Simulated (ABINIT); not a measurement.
Planning a run of ABINIT 10.8.3 on GeS (Pnma). The input:

```
acell 3*1.0 Angstrom
rprim 
  10.481000000000 0.000000000000 0.000000000000
  0.000000000000 3.646000000000 0.000000000000
  0.000000000000 0.000000000000 4.299000000000
ntypat 2
znucl 32 16
natom 8
typat 1 1 1 1 2 2 2 2
xred 
  0.122100000000 0.250000000000 0.127700000000
  0.377900000000 0.750000000000 0.627700000000
  0.622100000000 0.250000000000 0.372300000000
  0.877900000000 0.750000000000 0.872300000000
  0.849500000000 0.250000000000 0.502300000000
  0.650500000000 0.750000000000 0.002300000000
  0.349500000000 0.250000000000 0.997700000000
  0.150500000000 0.750000000000 0.497700000000
pp_dirpath "pseudos"
pseudos "Ge.upf, S.upf"
ecut 56
ngkpt 2 4 4
nshiftk 1
shiftk 0 0 0
kptopt 1
chksymbreak 0
istwfk *1
occopt 1
irdwfk 1
optdriver 99
bs_calctype 1
mbpt_sciss 0.559 eV
bs_loband 55
nband 57
bs_exchange_term 1
bs_coulomb_term 21
bs_coupling 0
bs_algorithm 1
bs_freq_mesh 0 5 0.05 eV
zcut 0.1 eV
ecuteps 3
ecutwfn 28
inclvkb 2
mdf_epsinf 11.84
irdden 1
indata_prefix "in"
outdata_prefix "out"
tmpdata_prefix "tmp"
```

```sh
OMP_NUM_THREADS=1 mpirun -n 8 abinit run.abi > log
```

Question: Estimate wall time and host memory on 8 MPI ranks of Arm Neoverse V2, shared host.

It took 20 s; on shared hardware allow 9.8 s to 39 s. Peak host memory was 3.8 GiB.

The matrix is small, so building the kernel's matrix elements and any screening outweighs its diagonalisation.

[Paths, hosts, dates, memory and timing lines, banners, echoed tables and standing remarks are left out of the program output.]

[Logs are printed without paths, hosts, clocks, repeated set-up lines and the standing remarks that a program may print on its own settings, such as how far it seeks lower states.]

[Runs of the session that timed out or met a known fault of the program may be left out.]

[Hosts, paths, dates, database ids (printed as entryN), source tags and the programs' standing remarks are cut or masked in the printed files.]

[G0W0 gaps are taken among the corrected bands and points alone; a level outside them can change the order at an edge.]

[Where the unnamed code stands beside ABINIT at settings called matched, ABINIT's density can come from a denser mesh and the files from another edition; pairs whose starting gaps differed by over 0.03 eV were left out, so agreement reads better than it is.]
